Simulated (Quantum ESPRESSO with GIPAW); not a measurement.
## 17O and 183W NMR of WO3, calculated

Wanted: NMR shieldings for each site of WO3.

Main program and level: Quantum ESPRESSO with GIPAW 8.0dev (patched build); DFT, PBEsol, plane-wave PAW (pslibrary 1.0.0 recipes), scalar-relativistic, GIPAW; a patched development version of the program.

## Step 1: The starting structure

It takes space group Pm-3m (No. 221, cubic). Conventional cell: a = 3.806 Å, b = 3.806 Å, c = 3.806 Å, α = 90.00°, β = 90.00°, γ = 90.00°. Nearest to W lie 6 O at 1.90 Å. Nearest to O lie 2 W at 1.90 Å. Farther neighbours and most contacts between anions are not listed.

Structure file:

```cif
data_structure
_symmetry_space_group_name_H-M 'P 1'
_symmetry_Int_Tables_number 1
_cell_length_a 3.8062
_cell_length_b 3.8062
_cell_length_c 3.8062
_cell_angle_alpha 90.000
_cell_angle_beta 90.000
_cell_angle_gamma 90.000
_cell_volume 55.14
loop_
_atom_site_label
_atom_site_type_symbol
_atom_site_fract_x
_atom_site_fract_y
_atom_site_fract_z
_atom_site_occupancy
W1 W 0.00000 0.00000 0.00000 1
O2 O 0.50000 0.00000 0.00000 1
O3 O 0.00000 0.50000 0.00000 1
O4 O 0.00000 0.00000 0.50000 1
```

The cell is a computed entry of the Materials Project; it need not be the form that is stable at ambient conditions.

## Step 2: Ground state

The shielding is a linear response of the occupied states, which this run provides. It is converged far beyond what an energy needs, since the response uses the wavefunctions themselves. No empty states are asked for: the response is solved without them. The mesh has a spacing of 0.14 Å⁻¹ at most. The PAW files were made with ld1.x from the pslibrary 1.0.0 recipes, with GIPAW reconstruction switched on.

scf.in

```
&control
  calculation = 'scf'
  prefix = 'x'
  outdir = './tmp/'
  pseudo_dir = './'
/
&system
  ibrav = 0
  nat = 4
  ntyp = 2
  ecutwfc = 60
  ecutrho = 480
  nbnd = 16
/
&electrons
  conv_thr = 1.0d-10
  mixing_beta = 0.7
  electron_maxstep = 100
/
ATOMIC_SPECIES
  W 183.840 W.pbesol-spn-kjpaw_psl.1.0.0-gipaw.UPF
  O 15.999 O.pbesol-n-kjpaw_psl.1.0.0-gipaw.UPF
CELL_PARAMETERS angstrom
  3.80620475 0.00000000 0.00000000
  0.00000000 3.80620475 0.00000000
  0.00000000 0.00000000 3.80620475
ATOMIC_POSITIONS crystal
  W 0.00000000 0.00000000 0.00000000
  O 0.50000000 0.00000000 0.00000000
  O 0.00000000 0.50000000 0.00000000
  O 0.00000000 0.00000000 0.50000000
K_POINTS automatic
  12 12 12 0 0 0
```

The run is started by

```bash
$ mpirun -np 4 pw.x -nk 4 -in scf.in > scf.out
```

Output:

```text
[...]
as large as its charge; the limit is 4.5
     Functions over the limit replaced by smooth ones with the moment of the charge, as mend_augmentation asks: 2
     This moves results (see INPUT_PW). Waves and levels in the save fit builds from 8.0dev_s219 on
     using ibrav=0 with symmetry is DISCOURAGED, use correct ibrav instead

     bravais-lattice index     =            0
     lattice parameter (alat)  =       7.1927  a.u.
     unit-cell volume          =     372.1115 (a.u.)^3
     number of atoms/cell      =            4
     number of atomic types    =            2
     number of electrons       =        32.00
     number of Kohn-Sham states=           16
     kinetic-energy cutoff     =      60.0000  Ry
     charge density cutoff     =     480.0000  Ry
     scf convergence threshold =      1.0E-10
     mixing beta               =       0.7000
     number of iterations used =            8  plain     mixing
     Exchange-correlation= SLA-PW-PSX-PSC
                           (   1   4  10   8   0   0   0)
[...]
W                14.00   183.84000     W ( 1.00)
     O                 6.00    15.99900     O ( 1.00)

     48 Sym. Ops., with inversion, found
[...]
number of k points=    84
[...]
Dense  grid:    66299 G-vectors     FFT dimensions: (  54,  54,  54)

     Smooth grid:    23439 G-vectors     FFT dimensions: (  36,  36,  36)

     Initial potential from superposition of free atoms

     starting charge      31.9995, renormalised to      32.0000
     Starting wfcs are   25 randomized atomic wfcs

     Self-consistent Calculation

     iteration #  1     ecut=    60.00 Ry     beta= 0.70
     Davidson diagonalization with overlap
     ethr =  1.00E-02,  avg # of iterations =  1.5

     total energy              =    -873.38867926 Ry
     estimated scf accuracy    <       1.85010557 Ry

     iteration #  2     ecut=    60.00 Ry     beta= 0.70
     Davidson diagonalization with overlap
     ethr =  5.78E-03,  avg # of iterations =  9.4

     total energy              =    -873.88746302 Ry
     estimated scf accuracy    <       4.33325346 Ry

     iteration #  3     ecut=    60.00 Ry     beta= 0.70
     Davidson diagonalization with overlap
     ethr =  5.78E-03,  avg # of iterations =  2.4

     total energy              =    -873.11925044 Ry
     estimated scf accuracy    <       1.46817135 Ry

[...]
c_bands:  1 eigenvalues not converged
     c_bands:  3 eigenvalues not converged
     c_bands:  3 eigenvalues not converged
[...]
c_bands: 7 eigenvalues not converged on the other pools
[...]
c_bands: 2 eigenvalues not converged on the other pools
[...]
c_bands: 4 eigenvalues not converged on the other pools
[...]
c_bands: 12 eigenvalues not converged on the other pools
[...]
c_bands:  1 eigenvalues not converged
     c_bands:  5 eigenvalues not converged
     c_bands: 37 eigenvalues not converged on the other pools
[...]
total energy              =    -874.52172017 Ry
[...]
iteration # 76     ecut=    60.00 Ry     beta= 0.70
     Davidson diagonalization with overlap
     ethr =  4.08E-13,  avg # of iterations =  2.0

     total energy              =    -874.52172017 Ry
     estimated scf accuracy    <          3.0E-10 Ry

     iteration # 77     ecut=    60.00 Ry     beta= 0.70
     Davidson diagonalization with overlap
     ethr =  4.08E-13,  avg # of iterations =  6.7

     The search for the lowest empty level did not converge at 83 k points, so a gap is not shown: raise nbnd to see it

     End of self-consistent calculation
     [one-electron energies left out]

!    total energy              =    -874.52172017 Ry
     total all-electron energy =    -32726.730741 Ry
     estimated scf accuracy    <          9.3E-13 Ry

     The total energy is the sum of the following terms:
     one-electron contribution =    -118.35540988 Ry
     hartree contribution      =      73.49191900 Ry
     xc contribution           =     -61.65200450 Ry
     ewald contribution        =    -144.13435746 Ry
     one-center paw contrib.   =    -623.87186733 Ry

     convergence has been achieved in  77 iterations
[...]
JOB DONE.
```

The job ended after 3.5 min (4 MPI ranks of Arm Neoverse V1, shared host; peak memory 0.64 GiB; 14 min of CPU time).

It converged in 77 cycles to an estimated accuracy of 9e-13 Ry, on 84 irreducible k-points.

## Step 3: Magnetic response

The job finds the current that a weak uniform field induces (applied as a long wave, q_gipaw) and the field that this current makes at each nucleus. On atoms with p or d valence electrons much of the paramagnetic part arises close to the nucleus, where the PAW partial waves rebuild the true states. pawproj makes the reconstruction use the PAW data sets' own projectors.

nmr.in

```
&inputgipaw
  job = 'nmr'
  prefix = 'x'
  tmp_dir = './tmp/'
  restart_mode = 'from_scratch'
  verbosity = 'low'
  q_gipaw = 0.01
  spline_ps = .true.
  conv_threshold = 1.0d-11
  use_nmr_macroscopic_shape = .false.
  pawproj(1) = .true.
  pawproj(2) = .true.
/
```

The run is started by

```bash
$ mpirun -np 4 gipaw.x -in nmr.in > nmr.out
```

Output:

```text
[banner, memory and clock lines left out]
[a note of our patched build left out]

     Parallelizing q-star over 1 images

     IMPORTANT: XC functional enforced from input :
     Exchange-correlation= PBESOL
                           (   1   4  10   8   0   0   0)
     Any further DFT definition will be discarded
     Please, verify this is what you really want

     In W.pbesol-spn-kjpaw_psl.1.0.0-gipaw.UPF the largest augmentation function (projectors 4 and 5, L = 1) is 9.4 times
     as large as its charge; the limit is 4.5
     Functions over the limit replaced by smooth ones with the moment of the charge, as in the saved run: 2

[...]
alpha_pv=    149.6902 eV

     spline_ps is .false., expect some extrapolation errors

     q-space interpolation up to    72.00 Rydberg

     GIPAW job: nmr
     NMR macroscopic correction: no
[...]
Computing the magnetic susceptibility     isolve=0    ethr=  0.1000E-10
     Starting from scratch
     k-point #    1 of    84      pool #  1    cpu time:       1.1
[...]
End of magnetic susceptibility calculation

     f-sum rule (1st term):
           -33.3640          0.0000          0.0000
             0.0000        -33.3640          0.0000
             0.0000          0.0000        -33.3640

     f-sum rule (2nd term):
            -0.8145          0.0000          0.0000
             0.0000         -0.8145          0.0000
             0.0000          0.0000         -0.8145

     f-sum rule (should be   -34.1741):
           -34.1785          0.0000          0.0000
             0.0000        -34.1785          0.0000
             0.0000          0.0000        -34.1785

[... susceptibilities left out ...]
     Contributions to the NMR chemical shifts: -------------------------------

     Macroscopic shape contribution in ppm:                    0.00
             0.0000          0.0000          0.0000
             0.0000          0.0000          0.0000
             0.0000          0.0000          0.0000

     Core contribution in ppm:

     Atom  1  W   pos: (  0.000000  0.000000  0.000000)  core sigma:        9356.58
     Atom  2  O   pos: (  0.500000  0.000000  0.000000)  core sigma:         270.50
     Atom  3  O   pos: (  0.000000  0.500000  0.000000)  core sigma:         270.50
     Atom  4  O   pos: (  0.000000  0.000000  0.500000)  core sigma:         270.50

     Bare contribution in ppm:

     Atom  1  W   pos: (  0.000000  0.000000  0.000000)  bare sigma:         -45.88
[...]
Atom  2  O   pos: (  0.500000  0.000000  0.000000)  bare sigma:        -109.05
[...]
Atom  3  O   pos: (  0.000000  0.500000  0.000000)  bare sigma:        -109.05
[...]
Atom  4  O   pos: (  0.000000  0.000000  0.500000)  bare sigma:        -109.05
[...]
Diamagnetic contribution in ppm:

     Atom  1  W   pos: (  0.000000  0.000000  0.000000)  dia sigma:         -73.50
[...]
Atom  2  O   pos: (  0.500000  0.000000  0.000000)  dia sigma:          17.60
[...]
Atom  3  O   pos: (  0.000000  0.500000  0.000000)  dia sigma:          17.60
[...]
Atom  4  O   pos: (  0.000000  0.000000  0.500000)  dia sigma:          17.60
[...]
Paramagnetic contribution in ppm:

     Atom  1  W   pos: (  0.000000  0.000000  0.000000)  para sigma:      -12427.37
[...]
Atom  2  O   pos: (  0.500000  0.000000  0.000000)  para sigma:        -315.48
[...]
Atom  3  O   pos: (  0.000000  0.500000  0.000000)  para sigma:        -315.48
[...]
Atom  4  O   pos: (  0.000000  0.000000  0.500000)  para sigma:        -315.48
[...]
Paramagnetic US occ-occ contribution in ppm:

     Atom  1  W   pos: (  0.000000  0.000000  0.000000)  para_oo sigma:         -59.75
[...]
Atom  2  O   pos: (  0.500000  0.000000  0.000000)  para_oo sigma:           3.32
[...]
Atom  3  O   pos: (  0.000000  0.500000  0.000000)  para_oo sigma:           3.32
[...]
Atom  4  O   pos: (  0.000000  0.000000  0.500000)  para_oo sigma:           3.32
[...]
Paramagnetic US L_R Q_R contribution in ppm:

     Atom  1  W   pos: (  0.000000  0.000000  0.000000)  para_lq sigma:        4319.35
[...]
Atom  2  O   pos: (  0.500000  0.000000  0.000000)  para_lq sigma:        -224.85
[...]
Atom  3  O   pos: (  0.000000  0.500000  0.000000)  para_lq sigma:        -224.85
[...]
Atom  4  O   pos: (  0.000000  0.000000  0.500000)  para_lq sigma:        -224.85
[...]
Total NMR chemical shifts in ppm: ---------------------------------------
     (adopting the Simpson convention for anisotropy and asymmetry)-----------

     Atom  1  W   pos: (  0.000000  0.000000  0.000000)  Total sigma:        1069.44
          1069.4428          0.0000          0.0000
            -0.0000       1069.4428          0.0000
             0.0000         -0.0000       1069.4428

     W       1    anisotropy:     -0.00    eta:    0.0000
[...]
Atom  2  O   pos: (  0.500000  0.000000  0.000000)  Total sigma:        -357.95
           -89.3231          0.0000         -0.0000
            -0.0000       -492.2658          0.0000
            -0.0000         -0.0000       -492.2658

     O       2    anisotropy:    402.94    eta:    0.0000
[...]
Atom  3  O   pos: (  0.000000  0.500000  0.000000)  Total sigma:        -357.95
[... its tensor is left out ...]
     Atom  4  O   pos: (  0.000000  0.000000  0.500000)  Total sigma:        -357.95
[... its tensor is left out ...]
```

Wall time 11 min (4 MPI ranks); peak memory 0.38 GiB.

The f-sum rule is met to 0.0044 of 34.2 (0.01 %). Converged shieldings require that this miss be small, but a small miss does not prove them. This build smooths some augmentation functions of the files as it reads them, which, it says, moves results; by how much was not measured here.

From the symmetric part of each tensor, with principal values σ11 ≤ σ22 ≤ σ33: σ_iso is their mean, the span is σ33 − σ11 and the skew 3(σ_iso − σ22)/span. (gipaw.x prints an anisotropy in another convention.)

```
site  atom no.  atoms in cell  σ_iso (ppm)  span (ppm)  skew
   W         1              1         1069           0     -
   O         2              3       -358.0       402.9  1.00
```

The macroscopic shape term is switched off. For a spherical sample the valence susceptibility of this run would add about -2 ppm to every site, a rough estimate, since the susceptibility converges slowly and lacks part of the PAW terms. Differences within the crystal don't depend on it, but shieldings of different compounds can't be compared to better than a few ppm without it.

W sits on cubic site symmetry, where the tensor must be isotropic. An axis of order three or more runs through O, so two principal values coincide and the skew is ±1. In this run the largest span is that of O (site symmetry 4/mmm), with principal values -492.3, -492.3 and -89.3 ppm.

17O also has a quadrupolar coupling here. It is not given: on PAW files the efg job of this gipaw.x leaves out the augmentation charge of neighbouring atoms and can miss by tens of per cent.

## Step 4: NMR parameters by site

Covalently bonded atoms count as neighbours within 1.18 times the sum of their radii. Otherwise a cation's neighbours lie within 1.2 times its shortest bond (1.3 for large cations, each anion's radius taken off where they differ), and an anion's are the cations that count it.

```
site  atom no.  atoms in cell  surroundings  bonds (Å)  σ_iso (ppm)
   W         1              1           WO6      1.903         1069
   O         2              3   bound to W2      1.903       -358.0
```

## Step 5: What came out

| Property | Result |
| --- | --- |
| 17O shielding without shape term | -358.0 ppm |
| 183W shielding without shape term | 1069 ppm |

17O has one site (bound to W2), with isotropic shielding -358.0 ppm (shape term left out). A shift needs a reference, δ = σ_ref − σ, fixed on measured compounds; for 17O of this kind at this level too few were at hand, or they scattered too widely about a line, so none is given. No sound run at another cutoff or mesh is at hand, so convergence rests on the f-sum rule and on experience with these files. Spin-orbit coupling is missing, which matters for W and for the light atoms bound to such centres. The scalar-relativistic files are used with non-relativistic response operators, which weighs most on the heavy atoms' own shieldings. This build of gipaw.x prints that it is not audited and that its numbers are no references by themselves. It also reports spline_ps as false although the input sets it; why was not traced. pw.x warned of eigenvalues not converged in some cycles of 4 ground-state runs, which then met the threshold.

[Banner, clock, file and message-heading lines were taken out of the pw.x and gipaw.x logs.]

[Logs are printed without paths, hosts, clocks, repeated set-up lines and the standing remarks that a program may print on its own settings, such as how far it seeks lower states.]

[Hosts, paths, dates, database ids (printed as entryN), source tags and the programs' standing remarks are cut or masked in the printed files.]

[Where no reference line passes its bar on scatter, no shift is given, so a measured shift of this compound may stand uncompared.]
